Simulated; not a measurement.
# MgSe (P6_3mc): from the cell to its phonons

How does MgSe (P6_3mc) vibrate, and is this structure a minimum?

Program: an electronic-structure code. Level of theory: DFT LDA, scalar-relativistic, plane waves, norm-conserving pseudopotentials. Results are calculated unless marked as measured.

This is a report of a sequence of runs, with most program output left out.

**1. The structure**

Symmetry: P6_3mc, No. 186, hexagonal system. The conventional cell has a = 4.221 Å, b = 4.221 Å, c = 6.817 Å, α = 90.00°, β = 90.00°, γ = 120.00°. Nearest to Mg lie 4 Se at 2.57 to 2.58 Å. Nearest to Se lie 4 Mg at 2.57 to 2.58 Å. Farther neighbours and most contacts between anions are not listed.

**2. Relaxation**

The cell and atoms are relaxed, since residual forces and stress would shift the frequencies.

File input.yaml:

```yaml
crystal:
  lattice:
    - [4.2214672133, 0.0, 0.0]
    - [-2.1107336067, 3.655897848, 0.0]
    - [0.0, 0.0, 6.81671783]
  atoms:
    - { symbol: Mg, position: [0.66666667, 0.33333333, 0.49831224] }
    - { symbol: Mg, position: [0.33333333, 0.66666667, 0.99831224] }
    - { symbol: Se, position: [0.66666667, 0.33333333, 0.87668776] }
    - { symbol: Se, position: [0.33333333, 0.66666667, 0.37668776] }
kpoints:
  mp_grid: { grid: [6, 6, 4] }
hamiltonian:
  xc: lda
  pseudopotentials: { kind: nc }
scf:
  occupations: { method: gaussian, width: 0.02 }
output:
  forces: true
  stress: true
  eigenvalues: true
  write_density: true
  write_potential: true
  elf: true
  volumetric_format: npy
relax:
  adjacent_minimum: "off"
  f_tol: 0.005
  max_steps: 80
  cell: { stress_tol: 0.05 }
```

Run with:

```bash
> dft run input.yaml --threads 4 --pin off --max-ram 7168MiB --backend cpu --events-out ev --progress --plain --runs-dir out
```

It took 44 s on 4 threads of Arm Neoverse N1, shared host; peak memory 0.71 GiB.

The steps of the relaxation:

| step | energy less that of the first step (eV) | largest force component (eV/Å) | pressure (GPa) | volume (Å³) |
| --- | --- | --- | --- | --- |
| 1 | 0.0000 | 0.0079 | -1.74 | 105.20 |
| 2 | -0.0217 | 0.0070 | -0.04 | 101.46 |
| 3 | -0.0217 | 0.0025 | 0.00 | 101.37 |
| 4* | -0.0216 | 0.0026 | 0.00 | 101.37 |

Relaxation steps marked * repeat the geometry before them on a plane-wave basis chosen anew for their cell, so energy and pressure can jump there.

Forces are held to the 12 operations that the run works with; a distortion that breaks them can't arise in this run.

| conventional cell, symmetrised | before | after | change |
| --- | --- | --- | --- |
| a (Å) | 4.221 | 4.174 | -1.1 % |
| b (Å) | 4.221 | 4.174 | -1.1 % |
| c (Å) | 6.817 | 6.720 | -1.4 % |
| volume (Å³/atom) | 26.30 | 25.34 | -3.6 % |

The relaxed structure:

```xyz
4
Lattice="4.1737 0.0000 0.0000 -2.0868 3.6145 0.0000 0.0000 0.0000 6.7198" Properties=species:S:1:pos:R:3 pbc="T T T"
Mg    2.0868    1.2048    3.3455
Mg    0.0000    2.4097    6.7054
Se    2.0868    1.2048    5.8943
Se    0.0000    2.4097    2.5344
```

This step gave:

- pressure: 6.15e-4 GPa
- gap on the k-mesh: 2.534 eV
- volume per atom: 25.34 Å³
- direct gap on mesh: 2.534 eV

ELF in the ac plane at fractional y = 0.333, with atoms of Mg and Se within 0.2 Å of it. It is the smooth field of the valence electrons, not physical close to the nuclei.

Values, 22 rows by 14 columns, each cell a mean:
```
0.59 0.25 0.08 0.14 0.51 0.75 0.78 0.51 0.26 0.33 0.29 0.34 0.76 0.80
0.66 0.32 0.11 0.19 0.58 0.77 0.69 0.29 0.43 0.24 0.37 0.30 0.58 0.80
0.65 0.33 0.11 0.20 0.58 0.75 0.62 0.30 0.36 0.04 0.20 0.36 0.47 0.77
0.58 0.28 0.09 0.16 0.50 0.71 0.67 0.30 0.43 0.33 0.41 0.28 0.58 0.74
0.45 0.19 0.06 0.11 0.38 0.62 0.74 0.60 0.31 0.31 0.30 0.46 0.74 0.69
0.30 0.11 0.04 0.06 0.24 0.48 0.71 0.78 0.75 0.70 0.73 0.78 0.73 0.59
0.14 0.05 0.03 0.04 0.11 0.28 0.56 0.71 0.78 0.78 0.78 0.75 0.61 0.39
0.08 0.06 0.05 0.05 0.07 0.13 0.25 0.29 0.25 0.23 0.24 0.28 0.27 0.17
0.12 0.15 0.17 0.16 0.13 0.11 0.07 0.05 0.15 0.26 0.19 0.07 0.06 0.09
0.33 0.41 0.44 0.42 0.35 0.20 0.04 0.18 0.73 0.81 0.77 0.40 0.04 0.12
0.54 0.61 0.62 0.62 0.57 0.34 0.06 0.36 0.83 0.42 0.74 0.64 0.06 0.18
0.70 0.72 0.72 0.72 0.71 0.52 0.09 0.25 0.82 0.73 0.81 0.51 0.06 0.33
0.73 0.74 0.74 0.74 0.75 0.64 0.19 0.08 0.44 0.66 0.53 0.18 0.12 0.49
0.71 0.72 0.72 0.71 0.72 0.66 0.37 0.10 0.04 0.08 0.05 0.05 0.28 0.58
0.65 0.68 0.69 0.69 0.67 0.59 0.39 0.18 0.05 0.03 0.04 0.11 0.33 0.53
0.55 0.61 0.63 0.63 0.57 0.46 0.28 0.14 0.06 0.05 0.06 0.10 0.24 0.39
0.39 0.49 0.54 0.52 0.42 0.29 0.14 0.07 0.04 0.03 0.04 0.05 0.12 0.22
0.20 0.30 0.37 0.34 0.23 0.13 0.06 0.04 0.04 0.04 0.04 0.04 0.06 0.10
0.10 0.14 0.17 0.15 0.11 0.08 0.09 0.12 0.16 0.18 0.16 0.13 0.09 0.08
0.11 0.08 0.07 0.08 0.10 0.15 0.27 0.36 0.45 0.48 0.46 0.40 0.29 0.19
0.25 0.10 0.05 0.07 0.20 0.40 0.60 0.67 0.70 0.69 0.69 0.69 0.63 0.50
0.43 0.15 0.06 0.09 0.34 0.63 0.76 0.76 0.62 0.50 0.58 0.73 0.77 0.71
```
Columns run along a (4.2 Å), rows up along c (6.7 Å). Atoms in or near the plane, at fractional coordinates: Mg at (0.67, 0.50), Se at (0.67, 0.88).

Valence density in the ac plane at fractional y = 0.333, with atoms of Mg and Se within 0.2 Å of it. It is the smooth field of the valence electrons, not physical close to the nuclei.

Ten steps, logarithmic in the rise over the least value, from '0' (0 e/Å³) to '9' (19 e/Å³), each cell a mean:
```
10000123676432
11001235889732
10001236958732
10001134888632
10000123565321
00000112333211
00000011222110
00000001111110
00000001232100
00000012787410
11111113999621
11111113899511
11111111465211
11211111111111
11111110000001
11111100000000
01110000000000
00000000000000
00000000000000
00000000111100
00000111222111
10000112333221
```
Columns run along a (4.2 Å), rows up along c (6.7 Å). Atoms in or near the plane, at fractional coordinates: Mg at (0.67, 0.50), Se at (0.67, 0.88).

Electrostatic potential energy in the ac plane at fractional y = 0.333, with atoms of Mg and Se within 0.2 Å of it. With pseudopotentials it is smooth inside the atoms' cores, unlike the true potential.

Ten even steps from '_' (-73 eV) to '@' (10 eV), each cell a mean:
```
@@@@@@@@@@@@%%##==--==**%%@@
@@@@@@@@@@@@%%++..____--##@@
@@@@@@@@@@@@%%==______::##@@
@@@@@@@@@@@@%%**..__..==%%@@
@@@@@@@@@@@@@@%%++==++##@@@@
@@@@@@@@@@@@@@@@%%%%%%%%@@@@
@@@@@@@@@@@@@@@@@@@@@@@@@@@@
@@@@@@@@@@@@@@@@%%%%%%@@@@@@
@@@@@@@@@@@@@@%%######%%@@@@
@@@@@@@@@@@@%%##==::--**%%@@
@@@@@@@@@@@@%%**..____++%%@@
@@@@@@@@@@@@%%##--__::++%%@@
@@@@@@@@@@@@@@%%**++++##%%@@
@@@@@@@@@@@@@@@@%%%%%%%%@@@@
@@@@@@@@@@@@@@@@@@@@@@@@@@@@
@@@@@@@@@@@@@@@@@@@@@@@@@@@@
@@@@@@@@@@@@@@@@@@@@@@@@@@@@
@@@@@@@@@@@@@@@@@@@@@@@@@@@@
@@@@@@@@@@@@@@@@@@@@@@@@@@@@
@@@@@@@@@@@@@@@@@@@@@@@@@@@@
@@@@@@@@@@@@@@@@@@@@@@@@@@@@
@@@@@@@@@@@@@@@@%%##%%%%@@@@
```
Columns run along a (4.2 Å; values clipped at the 3rd and 97th percentile), rows up along c (6.7 Å). Atoms in or near the plane, at fractional coordinates: Mg at (0.67, 0.50), Se at (0.67, 0.88).

In this step the volume went from 26.30 to 25.34 Å³/atom.

**3. Tight relaxation**

Phonons need a cell at rest on their own settings, so the relaxation is repeated with tight tolerances on forces and stress, using the mesh and the filling of the phonon run that follows.

File input.yaml:

```yaml
crystal:
  lattice:
    - [4.1736837742, 0.0, 0.0]
    - [-2.0868418871, 3.6145161758, 0.0]
    - [0.0, 0.0, 6.7198494638]
  atoms:
    - { symbol: Mg, position: [0.6666666667, 0.3333333333, 0.4978480588] }
    - { symbol: Mg, position: [0.3333333333, 0.6666666667, 0.9978480588] }
    - { symbol: Se, position: [0.6666666667, 0.3333333333, 0.8771519412] }
    - { symbol: Se, position: [0.3333333333, 0.6666666667, 0.3771519412] }
kpoints:
  mp_grid: { grid: [6, 6, 4] }
hamiltonian:
  xc: lda
  pseudopotentials: { kind: nc }
scf:
  occupations: { method: fixed }
output:
  forces: true
  stress: true
  eigenvalues: true
relax:
  adjacent_minimum: "off"
  f_tol: 0.001
  max_steps: 60
  cell: { stress_tol: 0.01 }
```

The job ended after 44 s (4 threads; peak memory 0.69 GiB; 2.7 min of CPU time).

Little changed from the start: no atom moved by 0.005 Å and no cell edge by 0.1 %.

This step gave:

- pressure: 1.65e-5 GPa
- gap on the k-mesh: 2.530 eV
- direct gap on mesh: 2.530 eV

The largest force component left is 0.022 meV/Å and the pressure is 0.000 GPa, within the tolerances set. The cell now holds 25.34 Å³/atom.

**4. Zone-centre response**

The zone centre is the only wavevector solved here; it holds the modes that light can see, as far as symmetry allows. The response to a homogeneous field gives the Born charges and the dielectric tensor, and its change with displacement the Raman tensors.

File input.yaml:

```yaml
crystal:
  lattice:
    - [4.1747118103, 0.0, 0.0]
    - [-2.0873559051, 3.6154064812, 0.0]
    - [0.0, 0.0, 6.7164525357]
  atoms:
    - { symbol: Mg, position: [0.6666666667, 0.3333333333, 0.497725247] }
    - { symbol: Mg, position: [0.3333333333, 0.6666666667, 0.997725247] }
    - { symbol: Se, position: [0.6666666667, 0.3333333333, 0.877274753] }
    - { symbol: Se, position: [0.3333333333, 0.6666666667, 0.377274753] }
kpoints:
  mp_grid: { grid: [6, 6, 4] }
hamiltonian:
  xc: lda
  pseudopotentials: { kind: nc }
scf:
  occupations: { method: fixed }
output:
  eigenvalues: true
phonons:
  method: dfpt
  dielectric: true
  rigid_motions: translations
  raman: true
```

Wall time 30 min (4 threads); peak memory 2.9 GiB.

Numbers from this step:

```
sum-rule residual before enforcement                    : 1.12e-4 eV/Å²
miss of the charge sum rule                             : 0.002184 e
estimated error of the dielectric tensor                : 0.01336
estimated error of the Born charges                     : 0.01726 e
point group                                             : 6mm
highest optical mode at the zone centre (no LO-TO term) : 296.8 cm⁻¹
lowest optical zone-centre mode                         : 54.24 cm⁻¹
mean high-frequency dielectric constant                 : 4.796
largest Born charge (third of the trace)                : 1.888 e
mean static dielectric constant                         : 7.230
top of the zone-centre spectrum with the field          : 342.3 cm⁻¹
```

Without the LO-TO term. Patterns of degenerate modes are one choice out of their space. The modes at Γ (shares of kinetic energy by element, %):

| mode | frequency (cm⁻¹) | symmetry | Mg % | Se % |
| --- | --- | --- | --- | --- |
| 1 | 0.0 | acoustic | 24 | 76 |
| 2 | 0.0 | acoustic | 24 | 76 |
| 3 | 0.0 | acoustic | 24 | 76 |
| 4 | 54.2 | E2 | 23 | 77 |
| 5 | 54.2 | E2 | 23 | 77 |
| 6 | 163.0 | B1 | 4 | 96 |
| 7 | 268.6 | A1 | 76 | 24 |
| 8 | 277.2 | E2 | 77 | 23 |
| 9 | 277.2 | E2 | 77 | 23 |
| 10 | 281.3 | E1 | 76 | 24 |
| 11 | 281.3 | E1 | 76 | 24 |
| 12 | 296.8 | B1 | 96 | 4 |

Displacements in mode 5 (54.2 cm⁻¹), the largest set to 1:
```
Mg1  0.05 -0.98  0.00
Mg2 -0.05  0.98  0.00
Se3 -0.05  1.00  0.00
Se4  0.05 -1.00  0.00
```

Displacements in mode 9 (277.2 cm⁻¹), the largest set to 1:
```
Mg1  0.00 -1.00  0.00
Mg2  0.00  1.00  0.00
Se3  0.00 -0.30  0.00
Se4  0.00  0.30  0.00
```

Optical modes at the zone centre, without and with the macroscopic field of the longitudinal modes; each column is sorted by frequency, so a row need not hold one and the same mode. Modes with and without the field, by row:

| rank among optical modes | no field (cm⁻¹) | q along (1, 0, 0) (cm⁻¹) | q along (0, 0, 1) (cm⁻¹) |
| --- | --- | --- | --- |
| 1 | 54.2 | 54.2 | 54.2 |
| 2 | 54.2 | 54.2 | 54.2 |
| 3 | 163 | 163 | 163 |
| 4 | 268.6 | 268.6 | 277.2 |
| 5 | 277.2 | 277.2 | 277.2 |
| 6 | 277.2 | 277.2 | 281.3 |
| 7 | 281.3 | 281.3 | 281.3 |
| 8 | 281.3 | 296.8 | 296.8 |
| 9 | 296.8 | 342.3 | 335.5 |

Born charge (rows field, columns displacement) (e), principal values of the symmetric part by kind of site:

| atom | atoms with these values | low | middle | high | mean |
| --- | --- | --- | --- | --- | --- |
| Mg1 | 2 | 1.86 | 1.86 | 1.94 | 1.89 |
| Se3 | 2 | -1.94 | -1.86 | -1.86 | -1.89 |

In full for Se3:

```
-1.86  0.00  0.00
 0.00 -1.86  0.00
 0.00  0.00 -1.94
```

High-frequency dielectric tensor:

```
4.75 0.00 0.00
0.00 4.75 0.00
0.00 0.00 4.89
```

Static dielectric tensor (ions relaxed, fixed cell):

```
7.03 0.00 0.00
0.00 7.03 0.00
0.00 0.00 7.62
```

Transverse modes. Lines of the infrared spectrum (strongest = 100):

| position (cm⁻¹) | label | relative intensity |
| --- | --- | --- |
| 54 | E2 | 0.0 |
| 163 | B1 | 0.0 |
| 269 | A1 | 55 |
| 277 | E2 | 0.0 |
| 281 | E1 | 100 |
| 297 | B1 | 0.0 |

Activity x (w_L - w)^4 (n + 1)/w, 532 nm, 300 K; modes without the macroscopic field alone. Lines of the Raman spectrum (strongest = 100):

| position (cm⁻¹) | label | relative intensity |
| --- | --- | --- |
| 54 | E2 | 17 |
| 163 | B1 | 0.0 |
| 269 | A1 | 100 |
| 277 | E2 | 31 |
| 281 | E1 | 31 |
| 297 | B1 | 0.0 |

Static second-order susceptibility (pm/V), twice the coefficient d of second-harmonic generation. Second order susceptibility, by row:

| field along | xx | yy | zz | yz | xz | xy |
| --- | --- | --- | --- | --- | --- | --- |
| x | 0 | 0 | 0 | 0 | -4.8 | 0 |
| y | 0 | 0 | 0 | -4.8 | 0 | 0 |
| z | -4.8 | -4.8 | 4.8 | 0 | 0 | 0 |

Before it was imposed, the acoustic sum rule was missed by 1.1e-4 eV/Å² and the charge sum rule by 0.0022 e. Small misses are needed for a sound result but don't prove that mesh and cutoff are converged. The lowest optical mode is real, 54.2 cm⁻¹.

The log warns of the k mesh: “the force constants stand on the 6×6×4 k-mesh, whose period is 11.37 times the interband length at k = (0.0000, 0.0000, 0.0000), direct gap 2.530 eV, under 14: take them and everything formed from them as unconverged”.

**5. Isotope substitution, element Mg, natural mass 24.305 amu**

An isotope changes the mass and not the force constants, so no new electronic calculation is needed; the shifts show which modes move this element.

The same force constants with the mass of Mg changed from 24.305 to 25.983 u (phonopy, no LO-TO term). Both lists are sorted by frequency; levels can cross, so a row need not hold one and the same mode. Modes under 3 cm⁻¹ are left out. Isotope shifts, by row:

| q | rank | natural mass (cm⁻¹) | changed mass (cm⁻¹) |
| --- | --- | --- | --- |
| 0 0 0 | 4 | 54.24 | 53.82 |
| 0 0 0 | 5 | 54.24 | 53.82 |
| 0 0 0 | 6 | 163 | 162.8 |
| 0 0 0 | 7 | 268.6 | 261.9 |
| 0 0 0 | 8 | 277.2 | 270.2 |
| 0 0 0 | 9 | 277.2 | 270.2 |
| 0 0 0 | 10 | 281.3 | 274.3 |
| 0 0 0 | 11 | 281.3 | 274.3 |
| 0 0 0 | 12 | 296.8 | 287.4 |

A mode of this element alone would shift by -3.28 %. The highest zone-centre frequency without the field goes from 296.8 to 287.4 cm⁻¹ (-3.1 %). The product of the frequency ratios over all optical modes at Γ is 0.839; the product rule, (m/m′)^(3k/2) (M′/M)^(3/2) with k = 2 such atoms and M the mass of the cell, gives 0.839.

**6. Another isotope, element Se, natural mass 78.971 amu**

The same for Se, from 78.97 to 81.92 u.

A mode of this element alone would shift by -1.81 %. The highest zone-centre frequency without the field goes from 296.8 to 296.6 cm⁻¹ (-0.1 %). The product of the frequency ratios over all optical modes at Γ is 0.935; the product rule, (m/m′)^(3k/2) (M′/M)^(3/2) with k = 2 such atoms and M the mass of the cell, gives 0.935.

**7. Summary of results**

```
space group after relaxation (within 0.01 Å)            : P6_3mc
volume per atom                                         : 25.3 Å³
gap on the k-mesh                                       : 2.53 eV
highest optical mode at the zone centre (no LO-TO term) : 297 cm⁻¹
top of the zone-centre spectrum with the field          : 342 cm⁻¹
lowest optical zone-centre mode                         : 54.2 cm⁻¹
mean high-frequency dielectric constant                 : 4.80
mean static dielectric constant                         : 7.23
largest Born charge (third of the trace)                : 1.89 e
imaginary modes at Γ (the only wavevector solved)       : none
```

**Reading.** The structure is stable against zone-centre distortions, since no mode there is imaginary; other wavevectors were not solved, so zone-boundary instabilities are untested. Without the field, the optical modes at Γ span 54 to 297 cm⁻¹. No dispersion was computed. The highest mode in this list at Γ, 296.8 cm⁻¹, is mostly motion of Mg (96 % of the kinetic energy). With the macroscopic field of the longitudinal modes the top of the zone-centre spectrum lies at 342 cm⁻¹, against 297 cm⁻¹ without it. Lattice motion raises the mean dielectric constant from 4.796 to 7.230. The strongest infrared line is at 281 cm⁻¹. Averaged over orientations, the strongest Raman line at 532 nm and 300 K is at 269 cm⁻¹, among the modes without the field; their longitudinal partners can be Raman active too. With the field response the log warns that the k mesh is coarse for the force constants too, so the frequencies may not be converged. These are harmonic frequencies at zero temperature: anharmonic shifts, linewidths and thermal expansion are left out.

[Logs are printed without paths, hosts, clocks, repeated set-up lines and the standing remarks that a program may print on its own settings, such as how far it seeks lower states.]

[Hosts, paths, dates, database ids (printed as entryN), source tags and the programs' standing remarks are cut or masked in the printed files.]
